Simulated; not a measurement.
# Angle-resolved view of the (111) face of fcc Au (6-atom slab), part 2 of 2

Wanted: the bands by layer, the work function or ionisation potential, and valence spectra of the (111) face of fcc Au (6-atom slab). Spin–orbit coupling is left out of the bands unless a step names it.

From the literature, measured:
- Work function, clean Au(111): 5.3 eV (UPS He I secondary electron cutoff; single crystal, sputtered and annealed in ultra-high vacuum). “Growth Dynamics of Ultrathin Films of Benzo[1,2-b:4,5-b’]dithiophene Derivatives on Au(111): A Photoelectron Spectroscopy Investigation”, 2023, pmc:10116645.
- Band energy, onset of Au(111) surface state against Fermi level (sample bias): -500 mV (STS (dI/dV); clean Au(111) single crystal; 4.3 K; surface-state onset on the herringbone-reconstructed Au(111) surface, read from dI/dV). “Anionic Character of the Conduction Band of Sodium Chloride”, 2023, arxiv:2310.14070.
- Work function, bare Au(111): 5.5 eV (two-photon photoemission; clean sputtered and annealed single crystal; Clean-surface reference value, compiled with results published earlier). Quoted in “Electronic Properties of Tetraazaperopyrene Derivatives on Au(111): Energy-Level Alignment and Interfacial Band Formation”, 2021, pmc:8450938.

DFT, PBEsol, plane-wave PAW, default files, scalar-relativistic.

So far, work function, upper face (eV): step 2 (relaxation) 5.29.

### 3. Layer-resolved bands, DOS and potential

This is the main run. States are solved along the surface zone's path and weighed by where they lie along the normal, since photoemission sees the top layers.

input.yaml

```yaml
crystal:
  lattice:
    - [2.8779245994, 0.0, 0.0]
    - [1.4389622997, 2.4923558133, 0.0]
    - [0.0, 0.0, 27.749077978]
  atoms:
    - { symbol: Au, position: [0.0, 0.0, 0.7131283206] }
    - { symbol: Au, position: [0.3333333333, 0.3333333333, 0.6269641579] }
    - { symbol: Au, position: [0.6666666667, 0.6666666667, 0.542340427] }
    - { symbol: Au, position: [0.0, 0.0, 0.457659573] }
    - { symbol: Au, position: [0.3333333333, 0.3333333333, 0.3730358421] }
    - { symbol: Au, position: [0.6666666667, 0.6666666667, 0.2868716794] }
kpoints:
  mp_grid: { grid: [18, 18, 1] }
scf:
  occupations: { method: fermi_dirac, width: 0.05 }
  n_extra_bands: 8
hamiltonian:
  xc: pbesol
  pseudopotentials: { kind: paw }
output:
  forces: true
  write_potential: true
  volumetric_format: []
  efg: { contact_densities: true }
  dos:
    projected: true
    de: 0.05
    e_range: [-30, 12]
    method: { smearing: { sigma: 0.15, scheme: gaussian } }
  eigenstates:
    kpoints:
      - [-0.33333333, 0.33333333, 0.0]
      - [-0.36666667, 0.31666667, 0.0]
      - [-0.4, 0.3, 0.0]
      - [-0.43333333, 0.28333333, 0.0]
      - [-0.46666667, 0.26666667, 0.0]
      - [0.5, 0.25, 0.0]
      # [... 40 more points ...]
      - [-0.36666667, 0.26666667, 0.0]
      - [-0.35, 0.3, 0.0]
    e_range: [-8.0, 4.0]
    unfold:
      supercell_matrix: [[1, 0, 0], [0, 1, 0], [0, 0, 1]]
      layers:
        axis: 3
        edges: [0.142723, 0.415347, 0.415447, 0.584552, 0.584652, 0.857277]
```

Launch:

```bash
$ dft run input.yaml --threads 4 --pin off --max-ram 12288MiB --backend cpu --events-out ev --progress --plain --runs-dir out
```

Numbers of over 12 decimals in the logs are rounded to 6 here.

What it wrote:

```text
[...]
Au: output.efg is read without spin–orbit coupling, which moves field gradients at and beside such atoms by some per cent and up to a factor of two; PAW files take it under magnetization.noncollinear and magnetization.spin_orbit
[...]
Crystal: 6 atoms, lattice volume = 199.039 Å³
Basis set: ecut = 420 eV, 3897 PW (Γ), exchange–correlation on 40×40×384 points (8 copies of the dense FFT grid, shifted against one another)
Bands: 65, of which v1, the nominal top of the filled ones, is band 57 counted from 1 (56 counted from 0)
Symmetry: 12 space group operations
[...]
k-points: 37 of 324
[...]
SCF iter   1: F=—  HF=-78041.776336 eV  |F-HF|=—  |Δ(HF+E_count)|=         —  Δρ=6.14e-3  dr2=9.06e-1  ethr=1.77e-3  ⟨swp⟩=7.6  Hψ=9669  notcnv=0  defer=18
[...]
SCF iter   8: F=-78041.736944 eV  HF=-78041.736944 eV  |F-HF|=3.97e-8  |Δ(HF+E_count)|=   3.51e-7  Δρ=5.09e-6  dr2=6.94e-8  ethr=8.77e-11  ⟨swp⟩=17.8  Hψ=22410  notcnv=0
SCF 1 converged in 8 iterations: F = -78041.736944 eV  dr2 = 6.94e-8
[...]
NSCF: frozen V_eff on 48 k-points
WARN: The output density's exchange-correlation potential varies sharply where the density is thin. Do not read a vacuum level from v_tot or v_xc, or from such a field of the output density. On a cell that repeats whose density bears no net charge and no dipole along the vacuum's axis use v_es (v_loc + v_h of the components); under efield.dipole_correction with no amplitude use v_es + v_field, which holds any externa [...]
SCF converged after 8 iterations
Free energy (F): -78041.736944 eV
[...]
Internal energy: -78041.728277 eV  (E = F + TS)
E sigma→0 (E₀):  -78041.732610 eV
Entropy (-TS):   -0.008666 eV (-1.444 meV/atom)
Fermi energy:    7.858430 eV
[...]
--- Forces (eV/Å), atoms counted from 1 ---
  atom   1  Au     0.00000000    -0.00000000    -0.01534613
  atom   2  Au     0.00000000    -0.00000000     0.04592785
  atom   3  Au    -0.00000000     0.00000000    -0.01095113
  atom   4  Au     0.00000000    -0.00000000     0.01095113
  atom   5  Au    -0.00000000     0.00000000    -0.04592785
  atom   6  Au     0.00000000     0.00000000     0.01534613
  max |Σ_I F_I| component: 3.47e-18 eV/Å
--- PAW observables at the nuclei: V_zz in 10²¹ V/m², potentials from the cell's mean, atoms counted from 1 ---
  atom   1  Au V_zz =    +9.716529   η = 0.0000   by run symmetry: allowed
            electrostatic potential = -16448.649942 V   contact ρ = 13062154.056723 e/Å³
  atom   2  Au V_zz =    +0.337759   η = 0.0000   by run symmetry: allowed
            electrostatic potential = -16448.325745 V   contact ρ = 13062091.396275 e/Å³
  atom   3  Au V_zz =    +1.988255   η = 0.0000   by run symmetry: allowed
            electrostatic potential = -16448.304895 V   contact ρ = 13062096.831596 e/Å³
  atom   4  Au V_zz =    +1.988255   η = 0.0000   by run symmetry: allowed
            electrostatic potential = -16448.304895 V   contact ρ = 13062096.831596 e/Å³
  atom   5  Au V_zz =    +0.337759   η = 0.0000   by run symmetry: allowed
            electrostatic potential = -16448.325745 V   contact ρ = 13062091.396275 e/Å³
  atom   6  Au V_zz =    +9.716529   η = 0.0000   by run symmetry: allowed
            electrostatic potential = -16448.649942 V   contact ρ = 13062154.056723 e/Å³
--- Band table (eV; the first three rows and the last of 37) ---
  k-point 0: bands = [... 53 lower, 5.4356, 5.4356, 5.7837, 5.7837, 5.9533, 5.9533, 7.0823, 7.7424, ... 4 higher]
  k-point 1: bands = [... 53 lower, 5.4355, 5.5335, 5.6434, 5.7847, 5.9580, 5.9995, 7.3345, 8.0770, ... 4 higher]
  k-point 2: bands = [... 53 lower, 5.2813, 5.4334, 5.6220, 5.7870, 5.9708, 6.4364, 7.8566, 8.8251, ... 4 higher]
  k-point 36: bands = [... 53 lower, 5.8448, 10.5691, 10.6214, 10.6214, 11.0750, 11.2748, 11.2748, 12.6303, ... 4 higher]
```

The job ended after 19 s (4 threads of Arm Neoverse V1, shared host; peak memory 0.86 GiB; 72 s of CPU time).

Numbers from this step:

```yaml
free_energy: -78041.7369 eV
energy_at_zero_smearing: -78041.7326 eV
smearing_term_ts: 0.008666 eV
fermi_energy: 7.858 eV
zero_of_energy: Fermi level
share_of_occupied_states_in_no_projected_shell: 0.0141 of the occupied states in the window
dos_at_the_fermi_level: 1.210 states/eV/cell
work_function_upper_face: 5.339 eV
work_function_lower_face: 5.339 eV
```

A(k,E), total over k along the path and E. Zero: Fermi level.

Ten even steps from '0' (0.0 eV⁻¹) to '9' (14.1 eV⁻¹), each cell a mean:
```
221000000000000000000111111122
310000000000000000000000001122
100000000000000000000000001121
010000000000000000000010022200
001000000000000000000002322000
001100000000000000000011110000
000100000000000000000011000000
000100000010101000000010100000
000010001001110000000110000000
000011100100000100110122100000
123334211122222122224666653321
542223543344444323467643455445
123333454455554444564322224322
444333456444344455543222232444
445544445554444566533223223344
333334456899999876554322234343
444554444555555543322333322334
655455543100000122211111123556
544433331000000002333322233444
012231112100000122123333444210
000001111122122211122333321000
000000110111111100111000000000
```
Columns: k along the path (Å⁻¹) from 0 to 3.44; rows upwards: E (eV) from -7.7 to 3.7.

A(k,E), top over k along the path and E. Zero: Fermi level.

Ten even steps from '0' (0.01 eV⁻¹) to '9' (4.61 eV⁻¹), each cell a mean:
```
321000000000000000000011110123
210000000000000000000000001122
101000000000000000000000002211
010000000000000000000010122100
001000010000000000000002321000
001100001000000000000011110000
000110000100000100000011000000
000110010010111000000010000000
000010001001110000001110000000
000011110100000100110233200000
123334212222222222225766653221
543223654455555433478644465555
223444454555555555564333234332
443333456543334466553222233444
666654445666666676633222223356
333345556899999865443322234443
445555444444444443322233322344
665555542100000112211111123566
333333331000000002344333344433
001121112200000131122334433110
000001111132223201122222210000
000000010101110000100000000000
```
Columns: k along the path (Å⁻¹) from 0 to 3.44; rows upwards: E (eV) from -7.7 to 3.7.

A(k,E), middle over k along the path and E. Zero: Fermi level.

Ten even steps from '0' (0.01 eV⁻¹) to '9' (4.96 eV⁻¹), each cell a mean:
```
120000000000000000000111111111
310000000000000000000010000113
100000000000000000000000001122
000000000000000000000000011310
010000000000000000000001222000
001000000000000000000002110000
001000000000000000000011010000
000100000000000000000010100000
000010001000000010000010000000
000011000100000100000110000000
123433111122222122113577643321
431113422222322222247633444344
112112343334443333464222222211
555444454455555444532211232245
112233335421112465423223223321
433322346899999976664332233334
334454444678887643332333332233
555455554210001233211111112455
765434420000000001322111113467
123442122000000012233333445421
000012111210001211123444432000
000000100112221100121111000000
```
Columns: k along the path (Å⁻¹) from 0 to 3.44; rows upwards: E (eV) from -7.7 to 3.7.

Peaks of A(k,E) at the labelled points: for each region the eleven nearest the zero at most, each over 6 % of that point's highest, and the highest may be left out; weight and spread sum the levels within three half widths or 0.3 eV, so near peaks share levels. Peaks of the spectral function, the first 40 of 92 rows:

```csv
point,weight on,E (eV),A (1/eV),weight near the peak,rms spread of levels (eV)
K,total,-5.28,10.25,5,0.12
K,total,-5.1,9.115,4,0.095
K,total,-4.62,9.054,4,0.107
K,total,-3.86,13.49,4,0.009
K,total,-3.32,10.98,5,0.13
K,total,-3.06,8.132,5,0.13
K,total,-2.24,10.09,6,0.11
K,total,-2.06,11.47,6,0.11
K,total,2.74,9.271,3,0.025
K,total,3.24,4.964,3,0.094
K,total,3.42,7.202,3,0.094
K,top,-5.28,3.827,1.864,0.106
K,top,-5.1,3.805,1.74,0.095
K,top,-4.62,2.564,1.11,0.107
K,top,-3.86,6.502,1.987,0.009
K,top,-3.32,2.459,1.504,0.131
K,top,-3.06,3.431,1.504,0.131
K,top,-2.26,3.709,2.024,0.112
K,top,-2.06,3.464,2.024,0.112
K,top,2.74,2.178,0.69,0.026
K,top,3.24,2.065,1.281,0.095
K,top,3.42,3.002,1.281,0.095
K,middle,-6.04,6.297,1.918,0.015
K,middle,-5.64,4.116,1.815,0.123
K,middle,-5.4,3.6,2.134,0.148
K,middle,-4.62,3.925,1.78,0.108
K,middle,-3.32,6.067,1.993,0.062
K,middle,-2.06,4.539,1.951,0.103
K,middle,2.76,5.009,1.619,0.02
K,middle,3.42,1.197,0.438,0.09
Γ,total,-7.52,3.72,1,0
Γ,total,-7.18,6.53,2,0.016
Γ,total,-4.56,20.93,11,0.12
Γ,total,-4.04,17.3,5,0.012
Γ,total,-3.08,12.93,7,0.141
Γ,total,-2.82,11.44,5,0.119
Γ,total,-2.42,8.114,2,0
Γ,total,-2.06,8.966,4,0.085
Γ,total,-1.92,8.68,4,0.085
Γ,total,-0.78,3.449,1,0
```

The DOS has structure finer than the step of the table below, so its rows give means over 1 eV, whole bins alone (the curve runs from -11.5 to 5.47 eV). Peaks (eV: height): total -6.0: 10.7, -4.3: 16.1, -2.0: 16.5; Au 5d -6.0: 9.41, -4.4: 15.3, -2.0: 15.9; Au 6s -7.5: 1.33, -6.7: 1.88, 1.9: 1.40, 4.2: 1.25; Au 6p* 1.9: 1.19, 2.9: 0.813, 3.5: 0.914, 5.1: 2.01.

* holds the states left over by the projection beside any projected weight of its own. Table of DOS by E, zero at the Fermi level; means over each step; values in states/eV/cell:

```csv
E (eV),total,Au 5d,Au 6s,Au 6p*
-11,0,0,0,0
-10,0.0557,1.0e-4,0.0552,3.6e-4
-9,0.402,0.00776,0.390,0.00428
-8,0.869,0.105,0.752,0.0123
-7,4.42,2.83,1.56,0.0355
-6,8.80,7.73,0.994,0.0786
-5,11.0,10.5,0.387,0.146
-4,13.3,12.6,0.536,0.209
-3,12.1,11.6,0.391,0.162
-2,12.1,11.6,0.411,0.0858
-1,1.90,1.17,0.611,0.118
0,1.83,0.633,0.845,0.356
1,1.82,0.399,0.846,0.572
2,1.78,0.250,0.812,0.722
3,1.74,0.164,0.872,0.705
4,2.05,0.137,0.943,0.972
```

This run's widths, added to any smearing of the DOS itself: Gaussian 0.45 eV, Lorentzian 0.1 eV. Table of intensity by binding energy, zero at the Fermi level; values in % of the maximum within 13 eV:

```csv
binding energy (eV),21.2 eV,40.8 eV,900 eV,1486.7 eV,5414.7 eV
-1.0,0.429,0.429,0.432,0.431,0.441
-0.5,0.699,0.687,0.712,0.710,0.744
0.0,3.58,3.27,3.78,3.76,4.27
0.5,7.02,6.70,7.36,7.31,8.21
1.0,10.2,10.0,10.6,10.5,11.2
1.5,37.6,37.9,37.7,37.7,38.0
2.0,92.9,93.8,92.7,92.6,92.4
2.5,86.3,90.9,85.4,85.1,84.7
3.0,84.6,88.5,83.7,83.5,83.2
3.5,82.6,86.0,81.9,81.7,81.5
4.0,92.5,95.8,91.7,91.5,91.4
4.5,96.3,94.2,96.6,96.7,96.7
5.0,75.3,72.8,75.7,75.8,75.9
5.5,59.0,56.9,59.5,59.5,59.8
6.0,59.1,56.0,60.1,60.2,61.1
6.5,43.4,37.8,45.4,45.5,47.3
7.0,19.6,16.5,21.2,21.3,23.1
7.5,5.23,4.26,6.14,6.11,7.39
8.0,1.70,1.35,2.30,2.26,3.16
8.5,0.870,0.673,1.29,1.26,1.90
9.0,0.547,0.419,0.847,0.825,1.29
9.5,0.362,0.294,0.524,0.513,0.763
10.0,0.248,0.228,0.284,0.282,0.336
10.5,0.195,0.187,0.203,0.203,0.214
11.0,0.163,0.157,0.167,0.167,0.174
11.5,-,0.134,0.142,0.142,0.146
```

Maxima picked by a test of local sharpness, so broad peaks and shoulders can be missing; peaks within 0.45 eV of a curve's cut are left out. Valence peaks, by row:

```csv
photon energy (eV),binding energy (eV),height (% of the maximum within 13 eV),main shell,its share (%)
21.2,5.95,59.43,Au 5d,99.37
21.2,4.3,100,Au 5d,99.63
21.2,2.1,95.15,Au 5d,99.77
40.8,5.95,56.56,Au 5d,99.96
40.8,4.25,100,Au 5d,99.97
40.8,2.15,97.09,Au 5d,99.98
900,5.95,60.37,Au 5d,98.24
900,4.35,100,Au 5d,99.38
900,2.1,94.68,Au 5d,99.52
1487,5.95,60.42,Au 5d,98.36
1487,4.35,100,Au 5d,99.41
1487,2.1,94.55,Au 5d,99.55
5415,6,61.34,Au 5d,96.27
5415,4.35,100,Au 5d,98.72
5415,3.25,83.61,Au 5d,98.79
5415,2.1,94.25,Au 5d,99.02
```

The planar mean, electrostatic potential oscillates, so the rows of the table below give means over windows of 2.38 Å about each position, cut where the curve ends. Its maxima inside the range that stand out by 2 % of the span (Å: eV): 9.1: 0.876, 11.6: 0.468, 13.9: 0.510, 16.2: 0.468, 18.6: 0.876. Its minima: 7.9: -16.9, 10.4: -17.2, 12.7: -17.3, 15.0: -17.3, 17.3: -17.2, 19.8: -16.9.

From the Fermi level. Planar mean, electrostatic potential against z; means over each step:

```csv
z (Å),"planar mean, electrostatic potential (eV)"
1.19,5.34
3.57,5.34
5.95,4.27
8.33,-8.15
10.71,-8.63
13.09,-8.62
15.47,-8.65
17.85,-8.44
20.23,-7.05
22.61,5.24
24.99,5.34
27.37,5.34
```

Shapes are the site's partial DOS without matrix elements, which overweights lines from ligand s bands. The intensity, Au L-beta5 by emission energy less the core level's binding energy, zero at the Fermi level; read off at these points:

```csv
emission energy less the core level's binding energy (eV),"intensity, Au L-beta5 (% of the unpolarised maximum)"
-11.50,15.7
-11.00,17.9
-10.50,20.5
-10.00,23.7
-9.50,27.6
-9.00,32.4
-8.50,38.2
-8.00,45.1
-7.50,52.9
-7.00,61.6
-6.50,70.6
-6.00,79.3
-5.50,87.1
-5.00,93.5
-4.50,97.8
-4.00,99.9
-3.82,100.0
-3.50,99.4
-3.00,96.4
-2.50,90.9
-2.00,83.4
-1.50,74.5
-1.00,65.0
-0.50,55.7
0.00,47.3
0.50,40.0
1.00,33.9
```

Sums over each group's atoms; left-over states aren't shared out by site. Site centres, by row:

```csv
group,element,shell,occupied states,centre of occupied part (eV),centre up to the window's top (eV)
layer 1,Au,6s,1.135,-4.343,-1.583
layer 1,Au,5d,9.744,-3.59,-3.475
layer 2,Au,6s,1.064,-5.552,-2.24
layer 2,Au,5d,9.74,-4.068,-3.944
layer 3,Au,6s,1.072,-5.584,-2.277
layer 3,Au,5d,9.728,-4.107,-3.975
middle,Au,6s,1.072,-5.584,-2.277
middle,Au,5d,9.728,-4.107,-3.975
other layers,Au,6s,2.199,-4.928,-1.905
other layers,Au,5d,19.48,-3.829,-3.709
```

Shapes are the site's partial DOS without matrix elements, which overweights lines from ligand s bands. Emission peaks, by row:

```csv
line,energy (eV),height (%)
Au L-beta5,-3.85,100
```

Recipe: projected DOS times atomic cross section and asymmetry factor (linear light, 30° from the polarisation), occupied states only, Fermi edge at 77 K, a Lorentzian width of 0.1 eV growing by 0 eV per eV of binding energy, and a resolution of 0.45 eV. Each atom is damped by exp[−depth/(λ cos θ)], θ = 30° from the normal, λ from the universal curve. Curves are cut 10 eV under the photon energy, above any shell that the free atom's threshold puts out of reach, or at the lower edge of the window: 11.2 eV at 21.2 eV, 11.6 eV at 40.8 eV, 11.6 eV at 900 eV, 11.6 eV at 1486.7 eV and 11.6 eV at 5414.7 eV. A star in tables and legends marks shells that hold the states left over by the projection (1.4 % of the filled ones), a stand-in for orbitals that the files don't project on. Matrix elements of the solid and inelastic losses aren't modelled, nor non-dipole terms, which matter above 3 keV.

Share of each shell in the spectrum's area (%), by photon energy:

```csv
shell,21.2 eV,40.8 eV,900 eV,1486.7 eV,5414.7 eV
Au 6s,0.4,0.0,1.6,1.5,3.2
Au 5d,99.3,100.0,98.4,98.4,96.6
```

Cross sections used, in Mb an electron:

```csv
shell,21.2 eV,40.8 eV,900 eV,1486.7 eV,5414.7 eV
Au 6s,0.081,0.013,6.0e-4,2.8e-4,3.0e-5
Au 5d,3.0,3.4,0.0053,0.0024,1.2e-4
```

Regions along c: top from 16.2 to 23.8 Å, middle from 11.5 to 16.2 Å.

States with weight above 0.08 nearest the zero at K of the zone, within the window kept, -8.0 to 4.0 eV (levels that the program groups as degenerate share a row):

```csv
E (eV),"weight, total","weight, top","weight, middle"
-3.33,2.00,0.53,0.94
-3.31,1.00,0.03,0.94
-3.06,2.00,0.94,0.12
-2.28,2.00,0.75,0.50
-2.19,1.00,0.42,0.15
-2.06,2.00,0.45,1.10
-2.01,1.00,0.40,0.20
2.71,1.00,0.35,0.30
2.76,2.00,0.34,1.32
3.22,1.00,0.44,0.12
```

States with weight above 0.08 nearest the zero at Γ of the zone, within the window kept, -8.0 to 4.0 eV (levels that the program groups as degenerate share a row):

```csv
E (eV),"weight, total","weight, top","weight, middle"
-4.03,2.00,0.94,0.12
-3.13,2.00,0.23,1.54
-3.05,2.00,0.76,0.47
-2.84,1.00,0.33,0.34
-2.79,2.00,0.83,0.34
-2.42,2.00,0.59,0.81
-2.08,2.00,0.96,0.09
-1.91,2.00,0.66,0.69
-0.78,1.00,0.44,0.11
-0.12,1.00,0.41,0.17
```

States with weight above 0.08 nearest the zero at M of the zone, within the window kept, -8.0 to 4.0 eV (levels that the program groups as degenerate share a row):

```csv
E (eV),"weight, total","weight, top","weight, middle"
-1.74,1.00,0.39,0.23
-1.63,1.00,0.20,0.61
-1.39,1.00,0.50,0.00
-1.38,1.00,0.49,0.01
-0.40,1.00,0.30,0.40
0.51,1.00,0.33,0.34
1.04,1.00,0.30,0.41
1.13,1.00,0.21,0.58
1.39,1.00,0.46,0.08
1.40,1.00,0.42,0.16
```

The largest force component on a free atom is 0.046 eV/Å, a little over the usual target of 0.03 eV/Å. The work function differs by 0.05 eV from that of the relaxation's coarser mesh, a measure of the mesh error. At the Fermi level the DOS is 1.21 states/eV a cell.

### 4. Results

```
work function                                                                 : 5.34 eV
states held at the top                                                        : -1.38 eV at M (49 % on each face); -1.39 eV at M (50 % on each face); -2.08 eV at Γ (48 % on each face)
Au 5d centre of the filled part above −10 eV, from the plotted curve, layer 1 : -3.59 eV
Au 5d centre of the filled part above −10 eV, from the plotted curve, layer 3 : -4.11 eV
Au 5d centre of the filled part above −10 eV, from the plotted curve, middle  : -4.11 eV
```

The Fermi level of the (111) face of fcc Au (6-atom slab) lies 5.34 eV below the vacuum. 3 levels of weight over 0.3 between −3.0 and 3.0 eV at the labelled points keep to the outer layers (over 36 % in the top region, under 6 % in the middle), as surface states do (in so thin a slab a quantum-well level with a node in the middle can look the same); of these the nearest to the zero is at -1.38 eV (M). At 21.2 eV the valence spectrum has its highest listed peaks within 10.8 eV at 2.1 eV (Au 5d), 4.3 eV (Au 5d) and 6.0 eV (Au 5d). At 1486.7 eV the valence spectrum has its highest listed peaks within 11.2 eV at 2.1 eV (Au 5d), 4.3 eV (Au 5d) and 6.0 eV (Au 5d). The shell named is the one with most of the intensity, cross sections included, not always the one with most states there. Against experiment, the work function is 5.34 eV here and 5.30 eV measured (“Growth Dynamics of Ultrathin Films of Benzo[1,2-b:4,5-b’]dithiophene Derivatives on Au(111): A Photoelectron Spectroscopy Investigation”, 2023, pmc:10116645), alike to 0.05 eV. Papers on this face give 5.3 to 5.5553 eV, so a single measurement carries that much doubt. The real face reconstructs, while this slab keeps the 1×1 cell of the cut. Small or evenly spaced maxima in the DOS and spectra can be ripples of the k-mesh or the slab's few quantum-well levels. Spin–orbit coupling is left out, which matters for the heavy atoms here. The slab's own atoms span 11.8 Å, so bulk bands appear as a few quantum-well levels, and states of the two faces can mix.

[Logs are printed without paths, hosts, clocks, repeated set-up lines and the standing remarks that a program may print on its own settings, such as how far it seeks lower states.]

[Hosts, paths, dates, database ids (printed as entryN), source tags and the programs' standing remarks are cut or masked in the printed files.]

[Maps of the electrostatic potential energy from the program leave out the sawtooth potential of an applied field or a dipole correction, so their vacuum need not be flat; work functions include it.]
